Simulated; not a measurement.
# Lattice dynamics of MoP (P-6m2)

Task: relax MoP (P-6m2), then find its harmonic phonons.

Main program and level: unnamed code; DFT PBEsol, scalar-relativistic, plane waves, PAW.

Most raw output is cut from this account.

### 1. The starting structure

Symmetry: P-6m2, No. 187, hexagonal system. The conventional cell has a = 3.223 Å, b = 3.223 Å, c = 3.191 Å, α = 90.00°, β = 90.00°, γ = 120.00°. Mo has 6 P at 2.45 Å nearest. Nearest to P lie 6 Mo at 2.45 Å. Farther neighbours are not listed.

### 2. Bringing the structure to rest

The cell and atoms are relaxed, since residual forces and stress would shift the frequencies.

The input, input.yaml:

```yaml
crystal:
  lattice:
    - [3.223, 0.0, 0.0]
    - [-1.6115, 2.7911998764, 0.0]
    - [0.0, 0.0, 3.191]
  atoms:
    - { symbol: Mo, position: [0.0, 0.0, 0.0] }
    - { symbol: P, position: [0.3333333333, 0.6666666667, 0.5] }
kpoints:
  mp_grid: { grid: [15, 15, 12] }
hamiltonian:
  xc: pbesol
scf:
  occupations: { method: gaussian, width: 0.1 }
output:
  forces: true
  stress: true
  eigenvalues: true
relax:
  adjacent_minimum: "off"
  f_tol: 0.005
  max_steps: 80
  cell: { stress_tol: 0.05 }
```

Run with:

```bash
$ dft run input.yaml --threads 4 --pin off --max-ram 7168MiB --backend cpu --events-out ev --progress --plain --runs-dir out
```

The job ended after 6.8 s (4 threads of Intel Xeon Platinum 8488C (Sapphire Rapids), shared host; peak memory 0.47 GiB; 25 s of CPU time).

Step by step:

| step | energy less that of the first step (eV) | largest force component (eV/Å) | pressure (GPa) | volume (Å³) |
| --- | --- | --- | --- | --- |
| 1 | 0.0000 | 0.0000 | -3.69 | 28.71 |
| 2 | -0.0049 | 0.0000 | 1.06 | 28.13 |
| 3 | -0.0053 | 0.0000 | 0.01 | 28.27 |
| 4 | -0.0053 | 0.0000 | 0.00 | 28.26 |
| 5* | -0.0053 | 0.0000 | 0.00 | 28.26 |

Relaxation steps marked * repeat the geometry before them on a plane-wave basis chosen anew for their cell, so energy and pressure can jump there.

Forces are held to the 12 operations that the run works with; a distortion that breaks them can't arise in this run.

| conventional cell, symmetrised | before | after | change |
| --- | --- | --- | --- |
| a (Å) | 3.223 | 3.207 | -0.5 % |
| b (Å) | 3.223 | 3.207 | -0.5 % |
| c (Å) | 3.191 | 3.173 | -0.6 % |
| volume (Å³/atom) | 14.35 | 14.13 | -1.6 % |

The relaxed structure:

```
Mo P
1.0
     3.20674    0.00000    0.00000
    -1.60337    2.77712    0.00000
     0.00000    0.00000    3.17329
Mo P
1 1
Direct
  0.00000 0.00000 0.00000
  0.33333 0.66667 0.50000
```

This step gave:

- pressure: -0.003457 GPa
- volume per atom: 14.13 Å³
- gap on the k-mesh: 0 eV

In this step the volume went from 14.35 to 14.13 Å³/atom.

### 3. Relaxing to small forces for the phonons

Phonons need a cell at rest on their own settings, so the relaxation is repeated with tight tolerances on forces and stress, using the mesh and the filling of the phonon run that follows.

input.yaml, the sections that differ from step 2:

```yaml
crystal:
  lattice:
    - [3.2067404445, 0.0, 0.0]
    - [-1.6033702222, 2.7771186882, 0.0]
    - [0.0, 0.0, 3.17328593]
  atoms:
    - { symbol: Mo, position: [0.0, 0.0, 0.0] }
    - { symbol: P, position: [0.3333333333, 0.6666666667, 0.5] }
scf:
  occupations: { method: methfessel_paxton, width: 0.15 }
relax:
  adjacent_minimum: "off"
  f_tol: 0.001
  max_steps: 60
  cell: { stress_tol: 0.01 }
# kpoints, hamiltonian, output: as in step 2
```

The job ended after 5.1 s (4 threads; peak memory 0.47 GiB; 19 s of CPU time).

Little changed from the start: no atom moved by 0.005 Å and no cell edge by 0.1 %.

This step gave:

```
pressure : -0.001689 GPa
```

The forces vanish by symmetry and the pressure is -0.002 GPa, within the tolerances set. The cell now holds 14.13 Å³/atom.

### 4. Linear response at the zone centre

The zone centre comes first: it holds the modes that light can see, as far as symmetry allows. No field response is asked, since the mesh shows no gap.

input.yaml, the sections that differ from step 3:

```yaml
crystal:
  lattice:
    - [3.206452919, 0.0, 0.0]
    - [-1.6032264595, 2.7768696839, 0.0]
    - [0.0, 0.0, 3.1735087825]
  atoms:
    - { symbol: Mo, position: [0.0, 0.0, 0.0] }
    - { symbol: P, position: [0.3333333333, 0.6666666667, 0.5] }
output:
  eigenvalues: true
phonons:
  method: dfpt
# kpoints, hamiltonian, scf: as in step 3
# relax: removed
```

Elapsed: 13 s, on 4 threads; peak memory 0.82 GiB; 48 s of CPU time.

Numbers from this step:

```
sum-rule residual before enforcement                    : 2.02e-4 eV/Å²
point group                                             : -6m2
highest optical mode at the zone centre (no LO-TO term) : 408.2 cm⁻¹
lowest optical zone-centre mode                         : 407.2 cm⁻¹
```

Patterns of degenerate modes are one choice out of their space. Modes at Γ, with each element's share of the kinetic energy:

| mode | frequency (cm⁻¹) | symmetry | Mo % | P % |
| --- | --- | --- | --- | --- |
| 1 | 0.0 | acoustic | 76 | 24 |
| 2 | 0.0 | acoustic | 76 | 24 |
| 3 | 0.0 | acoustic | 76 | 24 |
| 4 | 407.2 | E' | 24 | 76 |
| 5 | 407.2 | E' | 24 | 76 |
| 6 | 408.2 | A2'' | 24 | 76 |

Displacements in mode 5 (407.2 cm⁻¹), the largest set to 1:
```
Mo1 -0.32  0.00  0.00
P2   1.00  0.00  0.00
```

Displacements in mode 6 (408.2 cm⁻¹), the largest set to 1:
```
Mo1  0.00  0.00 -0.32
P2   0.00  0.00  1.00
```

Before it was imposed, the acoustic sum rule was missed by 2.0e-4 eV/Å². Small misses are needed for a sound result but don't prove that mesh and cutoff are converged. The lowest optical mode is real, 407 cm⁻¹.

### 5. Phonons on a q mesh

Stability and thermal properties need the whole zone. Linear response on a 3×3×4 q mesh gives force constants as far as a supercell of that size would.

input.yaml, the sections that differ from step 4:

```yaml
phonons:
  method: dfpt
  qmesh: [3, 3, 4]
  temperatures: { t_max: 1000, t_step: 50 }
  qpath:
    path:
      - [[0.0, 0.0, 0.0], [0.5, 0.0, 0.0], [0.33333333, 0.33333333, 0.0], [0.0, 0.0, 0.0], [0.0, 0.0, 0.5], [0.5, 0.0, 0.5], [0.33333333, 0.33333333, 0.5], [0.0, 0.0, 0.5]]
      - [[0.5, 0.0, 0.5], [0.5, 0.0, 0.0]]
      - [[0.33333333, 0.33333333, 0.5], [0.33333333, 0.33333333, 0.0]]
    npoints: 10
# crystal, kpoints, hamiltonian, scf, output: as in step 4
```

The job ended after 2.8 min (4 threads; peak memory 1.6 GiB).

Numbers from this step:

| Property | Result |
| --- | --- |
| sum-rule residual before enforcement | 1.06e-4 eV/Å² |
| lowest frequency on the path | 0 cm⁻¹ |
| highest frequency on the path or at a solved wavevector | 450.1 cm⁻¹ |
| mean frequency | 290.4 cm⁻¹ |
| Debye temperature (second moment) | 573 K |
| logarithmic mean frequency | 268.4 cm⁻¹ |
| lowest mode on the q mesh (acoustic modes at Γ apart) | 117.8 cm⁻¹ |
| zero-point energy per atom | 54 meV |
| heat capacity at 300 K | 21.00 J/(mol atoms K) |
| vibrational entropy at 300 K | 20.77 J/(mol atoms K) |
| edges of the widest gap between branches, on path and mesh | 274.6, 304.9 cm⁻¹ |

Frequencies (cm⁻¹) solved at each irreducible wavevector; negative means imaginary. Frequencies by wavevector, by row:

| q in reciprocal lattice units | star | mode 1 | mode 2 | mode 3 | mode 4 | mode 5 | mode 6 |
| --- | --- | --- | --- | --- | --- | --- | --- |
| 0 0 0 | 1 | 0 | 0 | 0 | 407.2 | 407.2 | 408.2 |
| 0 0 0.25 | 2 | 124.5 | 124.5 | 199 | 368.2 | 368.2 | 425.7 |
| 0 0 -0.5 | 1 | 201.1 | 201.1 | 274.6 | 304.9 | 304.9 | 450.1 |
| 0 0.3333 0 | 6 | 117.8 | 173.4 | 214.5 | 368.1 | 392.3 | 440.1 |
| 0 0.3333 0.25 | 12 | 160.4 | 167.4 | 259.3 | 363.3 | 386.9 | 410.8 |
| 0 0.3333 -0.5 | 6 | 180.6 | 220.8 | 248 | 334.6 | 381.3 | 420 |
| 0.3333 0.3333 0 | 2 | 183.5 | 212 | 220.5 | 350.9 | 386.1 | 425.7 |
| 0.3333 0.3333 0.25 | 4 | 198.9 | 210 | 257.1 | 377.8 | 382.3 | 387.2 |
| 0.3333 0.3333 -0.5 | 2 | 186.4 | 228.3 | 242.8 | 377.5 | 392.9 | 402.2 |

Interpolated from a 3×3×4 q mesh. Phonon branches along the path, in cm⁻¹:

| point | branch 1 | branch 2 | branch 3 | branch 4 | branch 5 | branch 6 |
| --- | --- | --- | --- | --- | --- | --- |
| Γ | 0 | 0 | 0 | 407 | 407 | 408 |
| halfway | 98 | 140 | 177 | 382 | 400 | 431 |
| M | 135 | 203 | 245 | 354 | 381 | 447 |
| halfway | 157 | 207 | 235 | 352 | 384 | 436 |
| K | 184 | 212 | 220 | 351 | 386 | 426 |
| halfway | 116 | 157 | 191 | 375 | 399 | 432 |
| Γ | 0 | 0 | 0 | 407 | 407 | 408 |
| halfway | 124 | 124 | 199 | 368 | 368 | 426 |
| A | 201 | 201 | 275 | 305 | 305 | 450 |
| halfway | 184 | 216 | 250 | 324 | 362 | 431 |
| L | 183 | 225 | 248 | 346 | 399 | 408 |
| halfway | 184 | 226 | 245 | 361 | 397 | 405 |
| H | 186 | 228 | 243 | 378 | 393 | 402 |
| halfway | 182 | 218 | 247 | 334 | 369 | 426 |
| A | 201 | 201 | 275 | 305 | 305 | 450 |
| jump to L | 183 | 225 | 248 | 346 | 399 | 408 |
| halfway | 178 | 201 | 256 | 359 | 378 | 419 |
| M | 135 | 203 | 245 | 354 | 381 | 447 |
| jump to H | 186 | 228 | 243 | 378 | 393 | 402 |
| halfway | 199 | 210 | 257 | 378 | 382 | 387 |
| K | 184 | 212 | 220 | 351 | 386 | 426 |

Tetrahedra on a 24×24×20 mesh, mean over bins of 5 cm-1. Interpolated from a 3×3×4 q mesh. The phonon density of states by wavenumber; read off at these points:

| wavenumber (cm⁻¹) | phonon density of states (1/cm⁻¹/cell) |
| --- | --- |
| 2 | 0 |
| 12 | 2.0e-5 |
| 28 | 1.9e-4 |
| 38 | 3.6e-4 |
| 52 | 8.0e-4 |
| 62 | 0.00116 |
| 78 | 0.00198 |
| 88 | 0.00272 |
| 98 | 0.00361 |
| 112 | 0.0055 |
| 122 | 0.00722 |
| 138 | 0.0118 |
| 148 | 0.0135 |
| 162 | 0.0165 |
| 172 | 0.021 |
| 182 | 0.0371 |
| 198 | 0.0185 |
| 208 | 0.0256 |
| 222 | 0.0218 |
| 232 | 0.0104 |
| 248 | 0.0244 |
| 258 | 0.0335 |
| 272 | 2.0e-4 |
| 282 | 0 |
| 292 | 0 |
| 308 | 6.5e-4 |
| 318 | 0.00246 |
| 332 | 0.00566 |
| 342 | 0.0102 |
| 358 | 0.0278 |
| 368 | 0.0353 |
| 378 | 0.0340 |
| 388 | 0.0544 |
| 392 | 0.0345 |
| 402 | 0.0237 |
| 412 | 0.0404 |
| 418 | 0.0254 |
| 428 | 0.0198 |
| 442 | 0.00683 |
| 452 | 0 |

The partial phonon density of states has structure finer than the step of the table below, so its rows give means over 10 cm⁻¹, whole bins alone (the curve runs from -10 to 473 cm⁻¹). Peaks (cm⁻¹: height): Mo 184.4: 0.0282, 208.7: 0.0216, 257.3: 0.0273, 384.9: 0.0108; P 181.4: 0.00533, 384.9: 0.0413, 409.2: 0.0323.

Phonopy on the run's constants, 21x21x17 mesh, Gaussian sigma 3.5 cm-1. Interpolated from a 3×3×4 q mesh. The partial phonon density of states by wavenumber; means over each step; values in 1/cm⁻¹/cell:

| wavenumber (cm⁻¹) | Mo | P |
| --- | --- | --- |
| 0 | 2.4e-5 | 8.1e-6 |
| 10 | 5.1e-6 | 4.5e-7 |
| 20 | 6.1e-5 | 1.8e-5 |
| 30 | 2.2e-4 | 7.1e-5 |
| 40 | 3.5e-4 | 1.1e-4 |
| 50 | 5.2e-4 | 1.7e-4 |
| 60 | 8.4e-4 | 2.8e-4 |
| 70 | 0.00129 | 4.1e-4 |
| 80 | 0.00147 | 4.8e-4 |
| 90 | 0.00243 | 7.9e-4 |
| 100 | 0.00277 | 9.0e-4 |
| 110 | 0.00409 | 0.00134 |
| 120 | 0.00502 | 0.00161 |
| 130 | 0.00728 | 0.00233 |
| 140 | 0.00898 | 0.00281 |
| 150 | 0.0109 | 0.00319 |
| 160 | 0.0123 | 0.00333 |
| 170 | 0.0166 | 0.00393 |
| 180 | 0.0250 | 0.00493 |
| 190 | 0.0219 | 0.00370 |
| 200 | 0.0184 | 0.00233 |
| 210 | 0.0209 | 0.00183 |
| 220 | 0.0190 | 7.6e-4 |
| 230 | 0.0139 | 3.8e-4 |
| 240 | 0.0128 | 0.00109 |
| 250 | 0.0203 | 0.00347 |
| 260 | 0.0238 | 0.00257 |
| 270 | 0.00560 | 4.3e-4 |
| 280 | 6.4e-5 | 3.6e-6 |
| 290 | 0 | 0 |
| 300 | 1.1e-6 | 1.3e-4 |
| 310 | 4.0e-5 | 0.00121 |
| 320 | 2.0e-4 | 0.00294 |
| 330 | 3.9e-4 | 0.00456 |
| 340 | 9.0e-4 | 0.00879 |
| 350 | 0.00179 | 0.0163 |
| 360 | 0.00366 | 0.0249 |
| 370 | 0.00563 | 0.0281 |
| 380 | 0.00849 | 0.0342 |
| 390 | 0.00894 | 0.0333 |
| 400 | 0.00482 | 0.0227 |
| 410 | 0.00423 | 0.0301 |
| 420 | 0.00245 | 0.0219 |
| 430 | 0.00128 | 0.0167 |
| 440 | 4.5e-4 | 0.00928 |
| 450 | 4.4e-5 | 0.00163 |
| 460 | 0 | 1.6e-5 |

Second derivatives of the energy by pair, one row for each kind of neighbour of each atom listed. Each entry sums the pair over the periodic images of the supercell that the q mesh stands for, and in a polar crystal it holds the long-range dipole part too. Force constants by pair, by row:

| atom | neighbour | distance (Å) | third of the trace (eV/Å²) | along the pair's line (eV/Å²) |
| --- | --- | --- | --- | --- |
| Mo1 | itself | 0 | 19.9 | – |
| Mo1 | P | 2.438 | -2.393 | -5.448 |
| Mo1 | Mo | 3.174 | -0.9683 | -3.422 |
| Mo1 | Mo | 3.206 | -0.4095 | -0.8333 |
| Mo1 | P | 4.028 | -0.0482 | -0.2234 |
| Mo1 | Mo | 4.511 | 0.0035 | -0.1411 |
| Mo1 | P | 5.108 | 0.0277 | 0.1608 |
| Mo1 | P | 5.149 | 0.0303 | 0.0594 |
| Mo1 | Mo | 5.554 | -0.2255 | -0.3386 |
| P2 | itself | 0 | 15.27 | – |
| P2 | Mo | 2.438 | -2.393 | -5.448 |
| P2 | P | 3.174 | 0.1898 | -1.071 |
| P2 | P | 3.206 | -0.1563 | -1.108 |
| P2 | Mo | 4.028 | -0.0482 | -0.2234 |
| P2 | P | 4.511 | -0.0251 | -0.4701 |
| P2 | Mo | 5.108 | 0.0277 | 0.1608 |
| P2 | Mo | 5.149 | 0.0303 | 0.0594 |
| P2 | P | 5.554 | 0.0046 | -0.0783 |

Harmonic thermodynamic functions per atom, from the density of states. Interpolated from a 3×3×4 q mesh. Thermodynamic functions, by row:

| T (K) | F_vib (meV/atom) | S (J/mol-atom/K) | C_V (J/mol-atom/K) |
| --- | --- | --- | --- |
| 0 | 54 | 0 | 0 |
| 50 | 53.93 | 0.648 | 2.025 |
| 100 | 52.83 | 3.951 | 8.364 |
| 200 | 44.09 | 12.93 | 17.36 |
| 300 | 26.48 | 20.77 | 21 |
| 400 | 1.58 | 27.05 | 22.58 |
| 500 | -29.2 | 32.19 | 23.39 |
| 600 | -64.85 | 36.49 | 23.85 |
| 700 | -104.6 | 40.19 | 24.13 |
| 800 | -148 | 43.43 | 24.32 |
| 900 | -194.5 | 46.3 | 24.45 |
| 1000 | -243.9 | 48.88 | 24.54 |

Harmonic mean-square displacement, third of the trace. Interpolated from a 3×3×4 q mesh. Mean square displacements, by row:

| T (K) | Mo1 U_eq (Å²) | P2 U_eq (Å²) |
| --- | --- | --- |
| 0 | 9.00e-4 | 0.00171 |
| 100 | 0.00113 | 0.00191 |
| 300 | 0.00244 | 0.0033 |
| 600 | 0.00467 | 0.00599 |

Symmetry leaves 9 wavevectors to solve. The lowest mode among them, the acoustic zeros apart, lies at q = (0, 0.333, 0) and is real, 118 cm⁻¹.

### 6. What came out

- space group after relaxation (within 0.01 Å): P-6m2
- volume per atom: 14.1 Å³
- electronic character: no gap on this mesh
- highest optical mode at the zone centre (no LO-TO term): 408 cm⁻¹
- lowest optical zone-centre mode: 407 cm⁻¹
- lowest mode on the q mesh (acoustic modes at Γ apart): 118 cm⁻¹
- highest frequency on the path or at a solved wavevector: 450 cm⁻¹
- zero-point energy per atom: 54 meV
- heat capacity at 300 K: 21.0 J/(mol atoms K)
- vibrational entropy at 300 K: 20.8 J/(mol atoms K)
- Debye temperature (second moment): 573 K
- imaginary modes on the 3×3×4 q mesh: none

**Reading.** The structure is a minimum as far as tested: no mode is imaginary at the 9 irreducible wavevectors of the 3×3×4 mesh, and the softest away from the acoustic zeros lies at 118 cm⁻¹. The optical modes at Γ span 407 to 408 cm⁻¹. The highest mode in this list at Γ, 408.2 cm⁻¹, is mostly motion of P (76 % of the kinetic energy). On the path and the mesh, the widest gap between branches runs from 275 to 305 cm⁻¹. With no gap, or one that is small against the smearing, the frequencies hang on the k mesh and the smearing, most of all near Kohn anomalies. The phonon runs are without spin polarisation, although the cell has an odd electron count. These are harmonic frequencies at zero temperature: anharmonic shifts, linewidths and thermal expansion are left out.

[Logs are printed without paths, hosts, clocks, repeated set-up lines and the standing remarks that a program may print on its own settings, such as how far it seeks lower states.]

[Hosts, paths, dates, database ids (printed as entryN), source tags and the programs' standing remarks are cut or masked in the printed files.]
